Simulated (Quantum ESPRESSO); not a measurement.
# Band extrema and thermoelectric coefficients of MgS, part 5 of 7

Wanted: the gap, valleys, effective masses and constant-relaxation-time transport of MgS.

Quantum ESPRESSO 7.5; DFT LDA, scalar-relativistic, plane waves, GBRV ultrasoft pseudopotentials.

So far, gap on the ground-state mesh (eV): step 2 (a first look on a coarse mesh) 3.15; step 3 (relaxing cell and atoms, occupations fixed, SCF threshold …) 3.35. The relaxed cell has a = 3.984, c = 6.356 Å (conventional setting).

**7. Search between mesh points**

An extremum need not lie on a mesh point. Small steps around each candidate give slope and curvature, and a Newton step moves towards the true extremum.

bands.in

```
 &control
  verbosity = 'high'
    calculation='bands',
    prefix='x',
    outdir='./tmp',
    pseudo_dir='./pseudo',
 /
 &system
  nbnd = 26
    ibrav=0,
    nat=4,
    ntyp=2,
    ecutwfc=45.0,
    ecutrho=270.0,
    occupations='fixed',
 /
 &electrons
  diago_full_acc = .true.
  diago_thr_init = 1.0d-9
    conv_thr=1.0d-12,
    mixing_beta=0.7,
    electron_maxstep=100,
 /
ATOMIC_SPECIES
 Mg     24.3050  Mg.upf
 S      32.0600  S.upf
CELL_PARAMETERS angstrom
     3.984064570    0.000000000    0.000000000
    -1.992032285    3.450301127    0.000000000
     0.000000000    0.000000000    6.356290860
ATOMIC_POSITIONS crystal
 Mg     0.666666667   0.333333333   0.496539184
 Mg     0.333333333   0.666666667   0.996539184
 S      0.333333333   0.666666667   0.378459815
 S      0.666666667   0.333333333   0.878459816
K_POINTS crystal
 19
   0.000000000 -0.500000000  0.300000000 1
   0.031339539 -0.515669770  0.300000000 1
   0.000000000 -0.472859163  0.300000000 1
   0.000000000 -0.500000000  0.350000000 1
   0.022160401 -0.491888730  0.300000000 1
   0.022160401 -0.530271671  0.300000000 1
   0.022160401 -0.511080201  0.335355339 1
   0.022160401 -0.511080201  0.264644661 1
   0.000000000 -0.480808530  0.335355339 1
   0.000000000 -0.480808530  0.264644661 1
  -0.031339539 -0.484330230  0.300000000 1
   0.000000000 -0.527140837  0.300000000 1
   0.000000000 -0.500000000  0.250000000 1
  -0.022160401 -0.508111270  0.300000000 1
  -0.022160401 -0.469728329  0.300000000 1
  -0.022160401 -0.488919800  0.264644661 1
  -0.022160401 -0.488919800  0.335355339 1
   0.000000000 -0.519191470  0.264644661 1
   0.000000000 -0.519191470  0.335355339 1
```

The run is started by

```
$ OMP_NUM_THREADS=1 mpirun -n 4 pw.x -nk 4 -in bands.in > bands.out
```

Output:

```text
[banner, memory and clock lines left out]
Program PWSCF v.7.5

     Atomic positions and unit cell read from directory:
     ./tmp/x.save/

     Message from routine setup:
     using ibrav=0 with symmetry is DISCOURAGED, use correct ibrav instead

     G-vector sticks info

     bravais-lattice index     =            0
     lattice parameter (alat)  =       7.5288  a.u.
     unit-cell volume          =     589.6356 (a.u.)^3
     number of atoms/cell      =            4
     number of atomic types    =            2
     number of electrons       =        32.00
     number of Kohn-Sham states=           26
     kinetic-energy cutoff     =      45.0000  Ry
     charge density cutoff     =     270.0000  Ry
     Exchange-correlation=  SLA  PZ   NOGX NOGC
                           (   1   1   0   0   0   0   0)

     celldm(1)=   7.528791  celldm(2)=   0.000000  celldm(3)=   0.000000
     celldm(4)=   0.000000  celldm(5)=   0.000000  celldm(6)=   0.000000

     crystal axes: (cart. coord. in units of alat)
               a(1) = (   1.000000   0.000000   0.000000 )
               a(2) = (  -0.500000   0.866025   0.000000 )
               a(3) = (   0.000000   0.000000   1.595429 )

     reciprocal axes: (cart. coord. in units 2 pi/alat)
               b(1) = (  1.000000  0.577350 -0.000000 )
               b(2) = (  0.000000  1.154701  0.000000 )
               b(3) = (  0.000000 -0.000000  0.626791 )

     PseudoPot. # 1 for Mg read from file:
     ./pseudo/Mg.upf
     Pseudo is Ultrasoft, Zval = 10.0
     Using radial grid of  821 points,  7 beta functions with:
                l(1) =   0
                l(2) =   0
                l(3) =   0
                l(4) =   1
                l(5) =   1
                l(6) =   2
                l(7) =   2
     Q(r) pseudized with  8 coefficients,  rinner =    1.200   1.200   1.200
                                                       1.200   1.200

     PseudoPot. # 2 for S  read from file:
     ./pseudo/S.upf
     Pseudo is Ultrasoft + core correction, Zval =  6.0
     Using radial grid of  907 points,  6 beta functions with:
                l(1) =   0
                l(2) =   0
                l(3) =   1
                l(4) =   1
                l(5) =   2
                l(6) =   2
     Q(r) pseudized with  8 coefficients,  rinner =    1.300   1.300   1.300
                                                       1.300   1.300

     atomic species   valence    mass     pseudopotential
     Mg               10.00    24.30500     Mg( 1.00)
     S                 6.00    32.06000     S ( 1.00)

     12 Sym. Ops. (no inversion) found ( 6 have fractional translation)

   Cartesian axes

     site n.     atom                  positions (alat units)
         1        Mg     tau(   1) = (   0.5000000   0.2886751   0.7921929  )
         2        Mg     tau(   2) = (  -0.0000000   0.5773503   1.5899072  )
         3        S      tau(   3) = (  -0.0000000   0.5773503   0.6038056  )
         4        S      tau(   4) = (   0.5000000   0.2886751   1.4015200  )

   Crystallographic axes

     site n.     atom                  positions (cryst. coord.)
         1        Mg     tau(   1) = (  0.6666667  0.3333333  0.4965392  )
         2        Mg     tau(   2) = (  0.3333333  0.6666667  0.9965392  )
         3        S      tau(   3) = (  0.3333333  0.6666667  0.3784598  )
         4        S      tau(   4) = (  0.6666667  0.3333333  0.8784598  )

     number of k points=    19
                       cart. coord. in units 2pi/alat
        k(    1) = (   0.0000000  -0.5773503   0.1880372), wk =   0.1052632
        k(    2) = (   0.0313395  -0.5773503   0.1880372), wk =   0.1052632
        k(    3) = (   0.0000000  -0.5460107   0.1880372), wk =   0.1052632
        k(    4) = (   0.0000000  -0.5773503   0.2193768), wk =   0.1052632
        k(    5) = (   0.0221604  -0.5551899   0.1880372), wk =   0.1052632
        k(    6) = (   0.0221604  -0.5995107   0.1880372), wk =   0.1052632
        [...]

                       cryst. coord.
        k(    1) = (   0.0000000  -0.5000000   0.3000000), wk =   0.1052632
        k(    2) = (   0.0313395  -0.5156698   0.3000000), wk =   0.1052632
        k(    3) = (   0.0000000  -0.4728592   0.3000000), wk =   0.1052632
        k(    4) = (   0.0000000  -0.5000000   0.3500000), wk =   0.1052632
        k(    5) = (   0.0221604  -0.4918887   0.3000000), wk =   0.1052632
        k(    6) = (   0.0221604  -0.5302717   0.3000000), wk =   0.1052632
        [...]

     Dense  grid:    44151 G-vectors     FFT dimensions: (  40,  40,  64)

     Smooth grid:    24045 G-vectors     FFT dimensions: (  36,  36,  54)

     Dynamical RAM for                 wfc:       1.19 MB

     Dynamical RAM for     wfc (w. buffer):       1.19 MB

     Dynamical RAM for           str. fact:       1.35 MB

     Dynamical RAM for           local pot:       0.00 MB

     Dynamical RAM for          nlocal pot:       3.39 MB

     Dynamical RAM for                qrad:       3.52 MB

     Dynamical RAM for          rho,v,vnew:       4.36 MB

     Dynamical RAM for           G-vectors:       2.71 MB

     Dynamical RAM for          h,s,v(r/c):       0.12 MB

     Dynamical RAM for          <psi|beta>:       0.03 MB

     Dynamical RAM for                 psi:       2.39 MB

     Dynamical RAM for                hpsi:       2.39 MB

     Dynamical RAM for                spsi:       2.39 MB

     Dynamical RAM for      wfcinit/wfcrot:       2.40 MB

     Dynamical RAM for           addusdens:      35.37 MB

     The potential is recalculated from file :
     ./tmp/x.save/charge-density

     Starting wfcs are   18 randomized atomic wfcs +    8 random wfcs

     Band Structure Calculation
     Davidson diagonalization with overlap

     Computing kpt #:     1  of     5 on this pool

     Computing kpt #:     2  of     5 on this pool

     Computing kpt #:     3  of     5 on this pool

     Computing kpt #:     4  of     5 on this pool

     Computing kpt #:     5  of     5 on this pool

     ethr =  1.00E-09,  avg # of iterations = 66.6

     End of band structure calculation

          k = 0.0000-0.5774 0.1880 (  3018 PWs)   bands (ev):

   -69.8541 -69.8540 -37.2966 -37.2960 -37.2946 -37.2942 -37.2934 -37.2929
    -7.4768  -7.3172  -0.1193   0.2207   1.8322   2.0768   2.5371   2.5567
     7.4721   7.9407   9.6104   9.8215  11.2685  11.7665  13.0678  13.7701
    14.9260  16.1328

          k = 0.0313-0.5774 0.1880 (  3011 PWs)   bands (ev):

   -69.8541 -69.8540 -37.2966 -37.2960 -37.2946 -37.2942 -37.2934 -37.2929
    -7.4748  -7.3167  -0.1132   0.2250   1.8145   2.0768   2.4814   2.5894
     7.4953   7.9781   9.6119   9.8454  11.1182  11.9092  12.9946  13.7920
    14.8776  15.9768

          k = 0.0000-0.5460 0.1880 (  3015 PWs)   bands (ev):

   -69.8541 -69.8540 -37.2966 -37.2960 -37.2946 -37.2942 -37.2934 -37.2929
    -7.4839  -7.3182  -0.1078   0.2330   1.8213   2.0806   2.5446   2.5597
     7.4812   7.9540   9.6068   9.8360  11.2734  11.7685  13.0359  13.7554
    14.8466  15.9285

          k = 0.0000-0.5774 0.2194 (  3000 PWs)   bands (ev):

   -69.8541 -69.8540 -37.2965 -37.2961 -37.2945 -37.2942 -37.2933 -37.2930
    -7.4581  -7.3348  -0.1282   0.1319   1.9838   2.1261   2.4960   2.5489
     7.4550   7.9435   9.4120   9.7570  11.5045  11.9292  13.0778  13.4053
    15.0143  15.9799

     [... levels at further points cut ...]
          k = 0.0000-0.5995 0.2102 (  3009 PWs)   bands (ev):

   -69.8541 -69.8540 -37.2966 -37.2961 -37.2945 -37.2942 -37.2934 -37.2930
    -7.4671  -7.3302  -0.1213   0.1632   1.9347   2.1130   2.5157   2.5516
     7.4593   7.9535   9.4610   9.7907  11.4345  11.8726  13.0673  13.5064
    14.9458  16.0450

     XML data file, pseudopotentials, collected wavefunctions
```

Run time: 8.4 s. Hardware: 4 MPI ranks of Arm Neoverse V1, shared host; peak memory 0.09 GiB.

**8. Locating the extrema**

bands.in

```
 &control
  verbosity = 'high'
    calculation='bands',
    prefix='x',
    outdir='./tmp',
    pseudo_dir='./pseudo',
 /
 &system
  nbnd = 26
    ibrav=0,
    nat=4,
    ntyp=2,
    ecutwfc=45.0,
    ecutrho=270.0,
    occupations='fixed',
 /
 &electrons
  diago_full_acc = .true.
  diago_thr_init = 1.0d-9
    conv_thr=1.0d-12,
    mixing_beta=0.7,
    electron_maxstep=100,
 /
ATOMIC_SPECIES
 Mg     24.3050  Mg.upf
 S      32.0600  S.upf
CELL_PARAMETERS angstrom
     3.984064570    0.000000000    0.000000000
    -1.992032285    3.450301127    0.000000000
     0.000000000    0.000000000    6.356290860
ATOMIC_POSITIONS crystal
 Mg     0.666666667   0.333333333   0.496539184
 Mg     0.333333333   0.666666667   0.996539184
 S      0.333333333   0.666666667   0.378459815
 S      0.666666667   0.333333333   0.878459816
K_POINTS crystal
 19
   0.000000000 -0.500000000  0.341303885 1
   0.010446513 -0.505223257  0.341303885 1
   0.000000000 -0.490953054  0.341303885 1
   0.000000000 -0.500000000  0.357970551 1
   0.007386800 -0.497296243  0.341303885 1
   0.007386800 -0.510090557  0.341303885 1
   0.007386800 -0.503693400  0.353088998 1
   0.007386800 -0.503693400  0.329518772 1
   0.000000000 -0.493602843  0.353088998 1
   0.000000000 -0.493602843  0.329518772 1
  -0.010446513 -0.494776743  0.341303885 1
   0.000000000 -0.509046946  0.341303885 1
   0.000000000 -0.500000000  0.324637218 1
  -0.007386800 -0.502703757  0.341303885 1
  -0.007386800 -0.489909443  0.341303885 1
  -0.007386800 -0.496306600  0.329518772 1
  -0.007386800 -0.496306600  0.353088998 1
   0.000000000 -0.506397157  0.329518772 1
   0.000000000 -0.506397157  0.353088998 1
```

Output:

```text
[banner, memory and clock lines left out]
Program PWSCF v.7.5

     Atomic positions and unit cell read from directory:
     ./tmp/x.save/

     Message from routine setup:
     using ibrav=0 with symmetry is DISCOURAGED, use correct ibrav instead

     G-vector sticks info

     bravais-lattice index     =            0
     lattice parameter (alat)  =       7.5288  a.u.
     unit-cell volume          =     589.6356 (a.u.)^3
     number of atoms/cell      =            4
     number of atomic types    =            2
     number of electrons       =        32.00
[...]
k = 0.0104-0.5774 0.2139 (  3002 PWs)   bands (ev):

[...]
14.9932  15.9976

          k = 0.0000-0.5669 0.2139 (  3006 PWs)   bands (ev):

[...]
14.9895  16.0266

          k = 0.0000-0.5774 0.2244 (  3000 PWs)   bands (ev):

[...]
15.0280  15.9333

     [... levels at further points cut ...]
          k = 0.0000-0.5847 0.2213 (  3000 PWs)   bands (ev):

[...]
-7.4573  -7.3360  -0.1277   0.1274   1.9926   2.1296   2.4923   2.5487
     7.4562   7.9428   9.4029   9.7516  11.5203  11.9419  13.0741  13.3825
    15.0146  15.9589

     XML data file, pseudopotentials, collected wavefunctions
```

Run time: 8.8 s. Hardware: 4 MPI ranks; peak memory 0.09 GiB.

[end of part 5 of 7]

[Launcher and loader lines and one remark on files are left out of these logs.]

[Logs are printed without paths, hosts, clocks, repeated set-up lines and the standing remarks that a program may print on its own settings, such as how far it seeks lower states.]

[Hosts, paths, dates, database ids (printed as entryN), source tags and the programs' standing remarks are cut or masked in the printed files.]
